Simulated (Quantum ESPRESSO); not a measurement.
Records of electronic-structure calculations.

```json
{"subject": "BAsO4 (I-4): cell and dielectric tensors by ph.x", "lattice_ang": [[-2.2613, 2.2613, 3.4058], [2.2613, -2.2613, 3.4058], [2.2613, 2.2613, -3.4058]], "atoms": [["B", 0.25, 0.75, 0.5], ["As", 0.0, 0.0, 0.0], ["O", 0.1456, 0.0293, 0.4418], ["O", 0.2962, 0.8544, 0.8837], ["O", 0.5875, 0.7038, 0.5582], ["O", 0.9707, 0.4125, 0.1163]], "method": "Quantum ESPRESSO plane-wave DFT, PBEsol, GBRV 1.5 PBEsol potentials; DFPT dielectric tensors, Born charges and zone-centre modes of the host (and 1 further level or step)", "program": "Quantum ESPRESSO 7.5", "settings_of_one_run": "pp set GBRV 1.5 PBEsol, k points 8x8x8 Gamma-centred, cutoff 544.228 eV, 20 bands, valence B: 3.0, O: 6.0, As: 5.0 e, potential kinds B: us, O: us, As: us, cell from relaxed with Quantum ESPRESSO at this level in an earlier run", "cost": "2 runs, 24 min in all on 4 MPI ranks of Arm Neoverse V1, shared host (the runs of this entry)", "results": {"electronic_dielectric_constant_mean": "3.13", "static_dielectric_constant_mean": "5.82", "lowest_optical_mode": "206 cm⁻¹", "highest_optical_mode_without_the_long_range_field": "933 cm⁻¹"}}
```

[Logs are printed without paths, hosts, clocks, repeated set-up lines and the standing remarks that a program may print on its own settings, such as how far it seeks lower states.]

[Hosts, paths, dates, database ids (printed as entryN), source tags and the programs' standing remarks are cut or masked in the printed files.]
